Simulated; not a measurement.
# MgS (F-43m): I_S, q = 0

Aim: the structure, spin and electronic states of I_S in MgS (F-43m) with charge 0. The model is a cell of 72 host atoms with 1 S taken out and 1 I put in.

Method: plane-wave PAW DFT, LDA; relaxation and single points of a defect supercell.

## Step 1: Set-up

The cell holds 72 atoms: 36 Mg, 35 S and 1 I. Its edges and angles: a = 11.864 Å, b = 11.864 Å, c = 15.819 Å, α = 60.0°, β = 60.0°, γ = 60.0°. It derives from MgS (space group F-43m). Nearest the centre at fractional (0.417, 0.417, 0.562): I38 at 0.00 Å, Mg45 at 2.42 Å, Mg37 at 2.42 Å, Mg39 at 2.42 Å, Mg61 at 2.42 Å, S14 at 3.95 Å, S32 at 3.95 Å, S16 at 3.95 Å.

Known beforehand: the electronic dielectric constant, 4.19, and the static one, 6.60, computed on the host (DFPT, LDA).

The cell's shortest repeat is 11.9 Å.

The run is spin-polarised, with the moment locked to 1 μB.

## Step 2: Relaxation, LDA

Random displacements of about 0.03 Å break the site symmetry at the start, so that the relaxation can reach a distorted minimum if there is one. Forces are taken at one point at (¼, ¼, ¼). The electron count is odd, so at least one spin is unpaired; this run locks the moment at 1 μB.

The input, q0_M1.relax/input.yaml:

```yaml
crystal:
  lattice:
    - [0.0, 8.3894084, 8.3894084]
    - [8.3894084, 0.0, 8.3894084]
    - [11.18587786, 11.18587786, 0.0]
  atoms:
    - { symbol: Mg, position: [0.0, 0.0, 0.0] }
    - { symbol: S, position: [0.08333333, 0.08333333, 0.0625] }
    - { symbol: Mg, position: [0.0, 0.0, 0.25] }
    - { symbol: S, position: [0.08333333, 0.08333333, 0.3125] }
    - { symbol: Mg, position: [0.0, 0.0, 0.5] }
    - { symbol: S, position: [0.08333333, 0.08333333, 0.5625] }
    - { symbol: Mg, position: [0.0, 0.0, 0.75] }
    - { symbol: S, position: [0.08333333, 0.08333333, 0.8125] }
    - { symbol: Mg, position: [0.0, 0.33333333, 0.0] }
    - { symbol: S, position: [0.08333333, 0.41666667, 0.0625] }
    - { symbol: Mg, position: [0.0, 0.33333333, 0.25] }
    - { symbol: S, position: [0.08333333, 0.41666667, 0.3125] }
    - { symbol: Mg, position: [0.0, 0.33333333, 0.5] }
    - { symbol: S, position: [0.08333333, 0.41666667, 0.5625] }
    - { symbol: Mg, position: [0.0, 0.33333333, 0.75] }
    - { symbol: S, position: [0.08333333, 0.41666667, 0.8125] }
    - { symbol: Mg, position: [0.0, 0.66666667, 0.0] }
    - { symbol: S, position: [0.08333333, 0.75, 0.0625] }
    - { symbol: Mg, position: [0.0, 0.66666667, 0.25] }
    - { symbol: S, position: [0.08333333, 0.75, 0.3125] }
    - { symbol: Mg, position: [0.0, 0.66666667, 0.5] }
    - { symbol: S, position: [0.08333333, 0.75, 0.5625] }
    - { symbol: Mg, position: [0.0, 0.66666667, 0.75] }
    - { symbol: S, position: [0.08333333, 0.75, 0.8125] }
    - { symbol: Mg, position: [0.33333333, 0.0, 0.0] }
    - { symbol: S, position: [0.41666667, 0.08333333, 0.0625] }
    - { symbol: Mg, position: [0.33333333, 0.0, 0.25] }
    - { symbol: S, position: [0.41666667, 0.08333333, 0.3125] }
    - { symbol: Mg, position: [0.33333333, 0.0, 0.5] }
    - { symbol: S, position: [0.41666667, 0.08333333, 0.5625] }
    - { symbol: Mg, position: [0.33333333, 0.0, 0.75] }
    - { symbol: S, position: [0.41666667, 0.08333333, 0.8125] }
    - { symbol: Mg, position: [0.33333333, 0.33333333, 0.0] }
    - { symbol: S, position: [0.41666667, 0.41666667, 0.0625] }
    - { symbol: Mg, position: [0.33333333, 0.33333333, 0.25] }
    - { symbol: S, position: [0.41666667, 0.41666667, 0.3125] }
    - { symbol: Mg, position: [0.33333333, 0.33333333, 0.5] }
    - { symbol: I, position: [0.41666667, 0.41666667, 0.5625] }
    - { symbol: Mg, position: [0.33333333, 0.33333333, 0.75] }
    - { symbol: S, position: [0.41666667, 0.41666667, 0.8125] }
    - { symbol: Mg, position: [0.33333333, 0.66666667, 0.0] }
    - { symbol: S, position: [0.41666667, 0.75, 0.0625] }
    - { symbol: Mg, position: [0.33333333, 0.66666667, 0.25] }
    - { symbol: S, position: [0.41666667, 0.75, 0.3125] }
    - { symbol: Mg, position: [0.33333333, 0.66666667, 0.5] }
    - { symbol: S, position: [0.41666667, 0.75, 0.5625] }
    - { symbol: Mg, position: [0.33333333, 0.66666667, 0.75] }
    - { symbol: S, position: [0.41666667, 0.75, 0.8125] }
    - { symbol: Mg, position: [0.66666667, 0.0, 0.0] }
    - { symbol: S, position: [0.75, 0.08333333, 0.0625] }
    - { symbol: Mg, position: [0.66666667, 0.0, 0.25] }
    - { symbol: S, position: [0.75, 0.08333333, 0.3125] }
    - { symbol: Mg, position: [0.66666667, 0.0, 0.5] }
    - { symbol: S, position: [0.75, 0.08333333, 0.5625] }
    - { symbol: Mg, position: [0.66666667, 0.0, 0.75] }
    - { symbol: S, position: [0.75, 0.08333333, 0.8125] }
    - { symbol: Mg, position: [0.66666667, 0.33333333, 0.0] }
    - { symbol: S, position: [0.75, 0.41666667, 0.0625] }
    - { symbol: Mg, position: [0.66666667, 0.33333333, 0.25] }
    - { symbol: S, position: [0.75, 0.41666667, 0.3125] }
    - { symbol: Mg, position: [0.66666667, 0.33333333, 0.5] }
    - { symbol: S, position: [0.75, 0.41666667, 0.5625] }
    - { symbol: Mg, position: [0.66666667, 0.33333333, 0.75] }
    - { symbol: S, position: [0.75, 0.41666667, 0.8125] }
    - { symbol: Mg, position: [0.66666667, 0.66666667, 0.0] }
    - { symbol: S, position: [0.75, 0.75, 0.0625] }
    - { symbol: Mg, position: [0.66666667, 0.66666667, 0.25] }
    - { symbol: S, position: [0.75, 0.75, 0.3125] }
    - { symbol: Mg, position: [0.66666667, 0.66666667, 0.5] }
    - { symbol: S, position: [0.75, 0.75, 0.5625] }
    - { symbol: Mg, position: [0.66666667, 0.66666667, 0.75] }
    - { symbol: S, position: [0.75, 0.75, 0.8125] }
  host:
    repeats: [3, 3, 4]
    atoms:
      - { symbol: Mg, position: [0.0, 0.0, 0.0] }
      - { symbol: S, position: [0.25, 0.25, 0.25] }
basis:
  ecutwfc: 420
  xc_grid: 2
hamiltonian:
  xc: lda
kpoints:
  mp_grid: { grid: [1, 1, 1], shift: [0.25, 0.25, 0.25] }
magnetization:
  spin_polarized: true
  initial_magnetization: 1
  spin_locking: { lock_magnetization: hard }
scf:
  occupations: { method: fixed }
  max_iter: 80
output:
  forces: true
  charged_corrections:
    epsilon: 4.19
    static_epsilon: 6.6
    defect_position: [0.416667, 0.416667, 0.5625]
relax:
  f_tol: 0.02
  max_steps: 80
  random_displacement: { amplitude: 0.03, seed: 221 }
checkpoint:
  write: "../q0_M1.relax.run"
  compress: false
  write_wavefunctions: true
  write_every: 100000
```

The run is started by

```console
dft run input.yaml --threads 4 --pin off --max-ram 6594MiB --backend cpu --events-out ev --progress --plain --runs-dir out
```

Numbers of over 12 decimals in the logs are rounded to 6 here.

What it wrote:

```text
[... repeated set-up lines and file paths are left out, and long positions are rounded to six places ...]
Engine: dft, aarch64-unknown-linux-gnu
Pseudopotentials: kind: paw
Pseudopotential: Mg, paw, valence charge 10, recommended cutoff 420 eV (normal), Mg.paw
Pseudopotential: S, paw, valence charge 6, recommended cutoff 420 eV (normal), S.paw
Pseudopotential: I, paw, valence charge 17, recommended cutoff 420 eV (normal), I.paw
Functional definition: SPW92
  exchange = slater_x
  correlation = pw_c
Crystal: 72 atoms, lattice volume = 1574.573 Å³
Basis set: ecut = 420 eV, 30715 PW (Γ), exchange–correlation on 160×160×216 points (8 copies of the dense FFT grid, shifted against one another)
Bands: 366, of which v1, the nominal top of the filled ones, is band 294 counted from 1 (293 counted from 0)
Symmetry: 1 space group operations
k-points: 1
Non-local potential: Mg, projectors of the file, l = 0: 3, l = 1: 2, l = 2: 1
Non-local potential: S, projectors of the file, l = 0: 2, l = 1: 2, l = 2: 2
Non-local potential: I, projectors of the file, l = 0: 2, l = 1: 2, l = 2: 2, l = 3: 2
PAW form: soft (Blöchl's): semilocal exchange-correlation on the pseudo side does not see the compensation charge
PAW frozen core: Mg, regenerated for the run's functional, and the local potential with it (the file was generated under x = pbe(κ = 0.804, μ = 0.219515), c = pbe(β = 0.066725))
PAW frozen core: S, regenerated for the run's functional, and the local potential with it (the file was generated under x = pbe(κ = 0.804, μ = 0.219515), c = pbe(β = 0.066725))
PAW frozen core: I, regenerated for the run's functional, and the local potential with it (the file was generated under x = pbe(κ = 0.804, μ = 0.219515), c = pbe(β = 0.066725))
PAW one-centre angular grid: Mg, 110 points (default); XC on 64 Gauss nodes
PAW one-centre angular grid: S, 110 points (default); XC on 64 Gauss nodes
PAW one-centre angular grid: I, 590 points (default); XC on 64 Gauss nodes
Initial density: superposition of atomic densities (chi_scale 0.1, normalization cell, long waves kept (reshape's long-wave potential 0.18 eV rms))
Starting moments: Σ|m| = 1 μB on 72 of 72 sites
Initial wavefunctions: pseudopotential atomic-orbital guess
Functional: x = slater, c = lda
SCF iter   1: F=—  HF=-106355.536667 eV  |F-HF|=—  |Δ(HF+E_count)|=         —  Δρ=1.92e-2 (↑1.79e-2 ↓1.92e-2)  dr2=3.28e1  dr2_m=1.46e-2  M=1.000 μB ∫|m|=1.001 μB  β_m=0.30  ethr=3.10e-3  ⟨swp⟩=5.0  Hψ=2044  notcnv=0  defer=136
preconditioner: auto → Resta (q_TF=auto, 2.315 Å⁻¹)  ε∞=3.5  [insulator: Δε(μ)=0.563 eV  Ē_g=10.065 eV  n_scr=338 (ndim 8)  ℏωp=15.9 eV  f_vac=0.000  ε∞_Penn≈3.5]
spin=Collinear: Resta preconditioning applied to the charge; magnetization (m = ρ↑ − ρ↓) channel mixes plain (no charge-response kernel on spin).
SCF iter   2: F=—  HF=-106349.362975 eV  |F-HF|=—  |Δ(HF+E_count)|=    6.17e0  Δρ=1.33e-2 (↑1.24e-2 ↓1.33e-2)  dr2=1.55e1  dr2_m=7.20e-3  M=1.000 μB ∫|m|=1.001 μB  β_m=0.61  ethr=3.10e-3  ⟨swp⟩=3.0  Hψ=1089  notcnv=0  defer=137
SCF iter   3: F=—  HF=-106344.539078 eV  |F-HF|=—  |Δ(HF+E_count)|=    4.82e0  Δρ=2.23e-3 (↑2.18e-3 ↓2.23e-3)  dr2=4.80e-1  dr2_m=4.68e-4  M=1.000 μB ∫|m|=1.010 μB  β_m=0.75  ethr=2.63e-3  ⟨swp⟩=5.0  Hψ=1102  notcnv=0  defer=139
SCF iter   4: F=—  HF=-106344.456101 eV  |F-HF|=—  |Δ(HF+E_count)|=   8.30e-2  Δρ=6.77e-4 (↑6.77e-4 ↓5.89e-4)  dr2=3.82e-2  dr2_m=4.10e-4  M=1.000 μB ∫|m|=1.015 μB  β_m=0.82  ethr=8.17e-5  ⟨swp⟩=5.0  Hψ=1308  notcnv=0  defer=141
SCF iter   5: F=—  HF=-106344.454284 eV  |F-HF|=—  |Δ(HF+E_count)|=   1.82e-3  Δρ=2.15e-4 (↑2.15e-4 ↓1.86e-4)  dr2=4.26e-3  dr2_m=6.88e-5  M=1.000 μB ∫|m|=1.015 μB  β_m=0.82  ethr=6.51e-6  ⟨swp⟩=5.0  Hψ=1342  notcnv=0  defer=141
SCF iter   6: F=—  HF=-106344.454315 eV  |F-HF|=—  |Δ(HF+E_count)|=   3.07e-5  Δρ=6.52e-5 (↑6.52e-5 ↓6.00e-5)  dr2=5.25e-4  dr2_m=8.90e-7  M=1.000 μB ∫|m|=1.016 μB  β_m=0.82  ethr=7.25e-7  ⟨swp⟩=3.0  Hψ=1055  notcnv=0  defer=141
SCF iter   7: F=—  HF=-106344.454402 eV  |F-HF|=—  |Δ(HF+E_count)|=   8.74e-5  Δρ=3.87e-5 (↑3.87e-5 ↓2.03e-5)  dr2=1.40e-4  dr2_m=4.74e-6  M=1.000 μB ∫|m|=1.016 μB  β_m=0.88  ethr=8.95e-8  ⟨swp⟩=2.5  Hψ=1112  notcnv=0  defer=141
SCF iter   8: F=—  HF=-106344.454410 eV  |F-HF|=—  |Δ(HF+E_count)|=   7.96e-6  Δρ=1.02e-5 (↑1.02e-5 ↓7.96e-6)  dr2=9.17e-6  dr2_m=1.46e-7  M=1.000 μB ∫|m|=1.015 μB  β_m=0.89  ethr=1.70e-9  ⟨swp⟩=3.5  Hψ=2680  notcnv=0
SCF iter   9: F=-106344.454411 eV  HF=-106344.454411 eV  |F-HF|=2.53e-9  |Δ(HF+E_count)|=   4.65e-7  Δρ=1.68e-6 (↑1.64e-6 ↓1.68e-6)  dr2=2.91e-7  dr2_m=1.12e-9  M=1.000 μB ∫|m|=1.015 μB  ethr=1.56e-9  ⟨swp⟩=3.5  Hψ=1832  notcnv=0
SCF 1 converged in 9 iterations: F = -106344.454411 eV  dr2 = 2.91e-7
  greatest PAW one-centre occupation: 1.001 electrons in one spin orbital (limit 2), on the Mg atom at site 38 (counted from 0), in its partial waves of l = 1
relax step   1: F+E_penalty+E_count = -106344.45441054 eV  Δ(F+E_penalty+E_count) = +0.000e0 eV  max|allowed force component| = 2.409e0 eV/Å  Δτ_max = 0.0000 Å  (9 SCF iters, dr2 threshold 1.00e-5 eV, accepted)
[... the SCF cycles and remarks between the steps are left out from here to the last step ...]
relax step   2: F+E_penalty+E_count = -106346.39485043 eV  Δ(F+E_penalty+E_count) = -1.940e0 eV  max|allowed force component| = 9.206e-1 eV/Å  Δτ_max = 0.1967 Å  (5 SCF iters, dr2 threshold 1.00e-4 eV, accepted)
relax step   3: F+E_penalty+E_count = -106346.94886485 eV  Δ(F+E_penalty+E_count) = -5.540e-1 eV  max|allowed force component| = 1.319e-1 eV/Å  Δτ_max = 0.1766 Å  (5 SCF iters, dr2 threshold 5.30e-5 eV, accepted)
relax step   4: F+E_penalty+E_count = -106346.96713810 eV  Δ(F+E_penalty+E_count) = -1.827e-2 eV  max|allowed force component| = 2.359e-2 eV/Å  Δτ_max = 0.0516 Å  (5 SCF iters, dr2 threshold 1.09e-6 eV, accepted)
SCF iter   1: F=—  HF=-106346.968065 eV  |F-HF|=—  |Δ(HF+E_count)|=         —  Δρ=1.17e-4 (↑1.08e-4 ↓1.17e-4)  dr2=6.08e-4  dr2_m=2.18e-6  M=1.000 μB ∫|m|=1.013 μB  β_m=0.30  ethr=9.06e-7  ⟨swp⟩=6.0  Hψ=1836  notcnv=0  defer=141
SCF iter   2: F=—  HF=-106346.967999 eV  |F-HF|=—  |Δ(HF+E_count)|=   6.58e-5  Δρ=8.31e-5 (↑7.61e-5 ↓8.31e-5)  dr2=2.75e-4  dr2_m=1.04e-6  M=1.000 μB ∫|m|=1.013 μB  β_m=0.62  ethr=1.04e-7  ⟨swp⟩=2.0  Hψ=1194  notcnv=0  defer=141
SCF iter   3: F=—  HF=-106346.967944 eV  |F-HF|=—  |Δ(HF+E_count)|=   5.53e-5  Δρ=1.07e-5 (↑1.03e-5 ↓1.07e-5)  dr2=6.30e-6  dr2_m=1.52e-8  M=1.000 μB ∫|m|=1.013 μB  β_m=0.74  ethr=4.68e-8  ⟨swp⟩=2.0  Hψ=1146  notcnv=0  defer=141
SCF iter   4: F=—  HF=-106346.967674 eV  |F-HF|=—  |Δ(HF+E_count)|=   2.70e-4  Δρ=2.18e-6 (↑2.07e-6 ↓2.18e-6)  dr2=4.48e-7  dr2_m=4.33e-10  M=1.000 μB ∫|m|=1.013 μB  β_m=0.87  ethr=1.07e-9  ⟨swp⟩=2.0  Hψ=1125  notcnv=0  defer=141
SCF iter   5: F=-106346.967674 eV  HF=-106346.967674 eV  |F-HF|=1.83e-8  |Δ(HF+E_count)|=   5.21e-8  Δρ=5.85e-7 (↑5.77e-7 ↓5.85e-7)  dr2=3.71e-8  dr2_m=7.31e-12  M=1.000 μB ∫|m|=1.013 μB  ethr=1.70e-11  ⟨swp⟩=4.5  Hψ=2204  notcnv=0
SCF 5 converged in 5 iterations: F = -106346.967674 eV  dr2 = 3.71e-8
relax step   5: F+E_penalty+E_count = -106346.96767362 eV  Δ(F+E_penalty+E_count) = -5.355e-4 eV  max|allowed force component| = 4.970e-3 eV/Å  Δτ_max = 0.0088 Å  (5 SCF iters, accepted)
NSCF: frozen V_eff on 1 k-points
the band table was solved once a step of the walk had ended and its energy, with any forces and stress, was formed, with the checks that follow a solve (3173 applications of the Hamiltonian). They found nothing against the state; [...]
SCF converged after 5 iterations
Magnetization: 1.0000 μB (294.0000 up, 293.0000 down)
Absolute magnetization: 1.0126 μB (∫|ρ↑−ρ↓|, with the PAW one-centre terms)
Spin contamination: 0.0001 ħ² per cell (⟨S²⟩ above its minimum at these occupations)
Per-site moments (μB) at R_I (Å): [(0.00306045, 0.997081), (0.00663073, 0.996776), (0.00329234, 0.997205), [... 69 left out ...]
Free energy (F): -106346.967674 eV
Harris-Foulkes:  -106346.967674 eV  (|F-HF|=1.83e-8)
Internal energy: -106346.967674 eV  (E = F + TS)
E sigma→0 (E₀):  -106346.967674 eV
Fermi energy:    7.016005 (↑ 7.016005, ↓ 3.363894) eV
--- Per-component energies (eV) ---
  E_band       = -13519.196469
  E_kinetic    = 6758.554176
  E_local      = -69025.642254  (includes V_loc(G=0)·N_el)
  E_nonlocal   = 4408.379827
  E_hartree    = 25286.658370
  E_xc         = -4575.512553
  E_vxc        = -4602.367043  (∫ρ·V_xc dr)
  E_paw        = -34330.861242  (= ΣΔE_a)
  E_vpaw       = -1631.436588  (= ΣTr[D̂ρ^β])
  E_aug_tail   = 0.000123  (compensation charges beyond the density's cutoff)
  E_ewald      = -34880.104504
  E_core_change = 11.560385  (= ΣΔE_core)
  E_smearing   = -0.000000  (= −TS)
  E_closure    = 0.000000  (closes the sum)
  Σ components = -106346.967674   (vs F -106346.967674, Δ=0.00e0)
--- Forces (eV/Å), atoms counted from 1 ---
  atom   1  Mg     0.00012663     0.00016645    -0.00095135
  atom   2  S     -0.00101792    -0.00056659     0.00182835
  [... 34 atoms left out ...]
  atom  37  Mg    -0.00311861     0.00139898    -0.00001794
  atom  38  I      0.00497034    -0.00014933    -0.00034337
  atom  39  Mg    -0.00041579     0.00010130     0.00146732
  atom  40  S      0.00038888    -0.00043370     0.00015849
  [... 3 atoms left out ...]
  atom  44  S     -0.00133730     0.00070326     0.00027015
  atom  45  Mg     0.00075630    -0.00041021    -0.00225611
  atom  46  S      0.00051559     0.00032810     0.00028760
  [... 13 atoms left out ...]
  atom  60  S      0.00069042    -0.00146678     0.00166993
  atom  61  Mg    -0.00314170     0.00237401    -0.00272514
  atom  62  S      0.00083040     0.00014252     0.00095148
  [... 10 atoms left out ...]
  max |Σ_I F_I| component: 7.69e-5 eV/Å
--- Band table (eV) ---
  k-point 0 ↑: bands = ["-69.9308", "-69.9303", "-69.9171", "-69.9168", [... 358 left out ...] "10.8550", "10.9084", "10.9980", "11.0586"]
  k-point 0 ↓: bands = ["-69.9284", "-69.9279", "-69.9145", "-69.9144", [... 358 left out ...] "10.8742", "10.9276", "11.0168", "11.0751"]
--- Relaxed structure (5 steps of the walk, 5 accepted, 0 SCFs on fresh bases) ---
  F+E_penalty+E_count = -106346.96767362 eV   max|allowed force component| = 4.970e-3 eV/Å
  atoms:
    - { symbol: Mg, position: [-0.000789, -0.000291, 0.001059] }
    - { symbol: S, position: [0.082831, 0.083317, 0.063124] }
    [... 34 atoms left out ...]
    - { symbol: Mg, position: [0.319474, 0.320070, 0.490707] }
    - { symbol: I, position: [0.416081, 0.416390, 0.563815] }
    - { symbol: Mg, position: [0.318322, 0.318786, 0.782921] }
    - { symbol: S, position: [0.418406, 0.418862, 0.813920] }
    [... 3 atoms left out ...]
    - { symbol: S, position: [0.418576, 0.754139, 0.306970] }
    - { symbol: Mg, position: [0.320743, 0.707358, 0.488673] }
    - { symbol: S, position: [0.418365, 0.751500, 0.563760] }
    [... 13 atoms left out ...]
    - { symbol: S, position: [0.753622, 0.419061, 0.306994] }
    - { symbol: Mg, position: [0.706932, 0.321216, 0.488683] }
    - { symbol: S, position: [0.751047, 0.418835, 0.563779] }
    [... 10 atoms left out ...]
```

Run time: 4.7 min. Hardware: 4 threads of Arm Neoverse V2, shared host; peak memory 5.5 GiB.

Relaxation path:

| step | energy less that of the first step (eV) | largest force component (eV/Å) |
| --- | --- | --- |
| 1 | 0.0000 | 2.4093 |
| 2 | -1.9404 | 0.9206 |
| 3 | -2.4945 | 0.1319 |
| 4 | -2.5127 | 0.0236 |
| 5 | -2.5133 | 0.0050 |

The atoms that moved most (Å, from the sites as typed, ahead of the random displacement, the mean shift of all atoms taken out):

| atom | dx | dy | dz | length |
| --- | --- | --- | --- | --- |
| Mg39 | 0.242 | 0.242 | -0.247 | 0.422 |
| Mg61 | -0.233 | 0.211 | 0.237 | 0.393 |
| Mg45 | 0.210 | -0.233 | 0.236 | 0.393 |
| Mg37 | -0.220 | -0.221 | -0.227 | 0.385 |
| S44 | -0.032 | -0.046 | 0.051 | 0.076 |
| S60 | -0.046 | -0.032 | 0.051 | 0.076 |
| S32 | -0.019 | 0.043 | -0.046 | 0.066 |
| S16 | 0.043 | -0.019 | -0.046 | 0.066 |

The largest force component ends at 0.0050 eV/Å, within the tolerance of 0.02 eV/Å. The energy fell by 2.51 eV, counted from the randomly displaced start.

Neighbours of I38 at the end:

| atom | distance (Å) |
| --- | --- |
| Mg37 | 2.813 |
| Mg61 | 2.818 |
| Mg45 | 2.819 |
| Mg39 | 2.830 |
| S40 | 3.985 |
| S54 | 3.985 |
| S22 | 3.987 |
| S62 | 3.988 |
| S46 | 3.989 |
| S30 | 3.994 |
| S14 | 3.996 |
| S32 | 4.007 |
| S16 | 4.008 |
| S36 | 4.012 |
| S60 | 4.034 |
| S44 | 4.035 |

(Part 1 of 2 ends here.)

[Logs are printed without paths, hosts, clocks, repeated set-up lines and the standing remarks that a program may print on its own settings, such as how far it seeks lower states.]

[Hosts, paths, dates, database ids (printed as entryN), source tags and the programs' standing remarks are cut or masked in the printed files.]

[A defect's name tells the site on which it was built; relaxed atoms can leave that site.]

[For some hosts the program warned that the k-mesh of the response run may be too coarse for force constants and the static dielectric constant; such warnings are not shown here.]
